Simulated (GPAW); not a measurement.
Two runs on NaCuO2 (C2/m).

Symmetry: C2/m, No. 12, monoclinic system. Conventional cell: a = 6.354 Å, b = 2.748 Å, c = 6.104 Å, α = 90.00°, β = 120.76°, γ = 90.00°. Nearest to Na lie 6 O at 2.31 to 2.39 Å. Nearest to Cu lie 4 O at 1.85 Å. O has 2 Cu at 1.85 Å and 3 Na at 2.31 to 2.39 Å nearest. Farther neighbours and most contacts between anions are not listed.

```
Na Cu O
1.0
     3.17703   -1.37400    0.00000
     3.17703    1.37400    0.00000
    -3.12159    0.00000    5.24582
Na Cu O
1 1 2
Direct
  0.50000 0.50000 0.50000
  0.00000 0.00000 0.00000
  0.65500 0.65500 0.23000
  0.34500 0.34500 0.77000
```

The cell and positions come from the Crystallography Open Database and are kept as given unless a step says otherwise.

The first (GPAW, G0W0 on LDA, PAW, 4×4×2 mesh, 54 bands, screening to 65 eV, Godby-Needs plasmon pole) moved the gap on the mesh from 0.52 eV to 2.34 eV.

Q: What gap does the second give (GPAW, G0W0 with rALDA vertex on LDA, PAW, 4×4×2 mesh, 25 bands, screening to 39 eV, Godby-Needs plasmon pole)?

2.71 eV, that is +0.37 eV from the first. 

These stock PAW sets were not made for GW.

In the G0W0 with rALDA vertex run levels were corrected at 3 k points alone, so a gap called «on the mesh» is the least over those, and an edge elsewhere would be missed.

Wall times in the study that this comes from, which may hold more runs than are used here (GPAW, LDA, NaCuO2, 4 atoms, k-mesh 4×4×2, cutoff 600 eV), all on 4 MPI ranks of Arm Neoverse V2, shared host:

| run | bands | screening cutoff | frequencies | wall time |
| --- | --- | --- | --- | --- |
| states at fixed density | 64 | – | – | 11 s |
| GW | 54 | 65 eV | plasmon pole | 40 s |
| GW | 25 | 39 eV | plasmon pole | 13 s |

Each time is that of one step. Some steps read the files of earlier runs, which need not all be listed here.

[Paths, hosts, dates, memory and timing lines, banners, echoed tables and standing remarks are left out of the program output.]

[Logs are printed without paths, hosts, clocks, repeated set-up lines and the standing remarks that a program may print on its own settings, such as how far it seeks lower states.]

[Runs of the session that timed out or met a known fault of the program may be left out.]

[Hosts, paths, dates, database ids (printed as entryN), source tags and the programs' standing remarks are cut or masked in the printed files.]
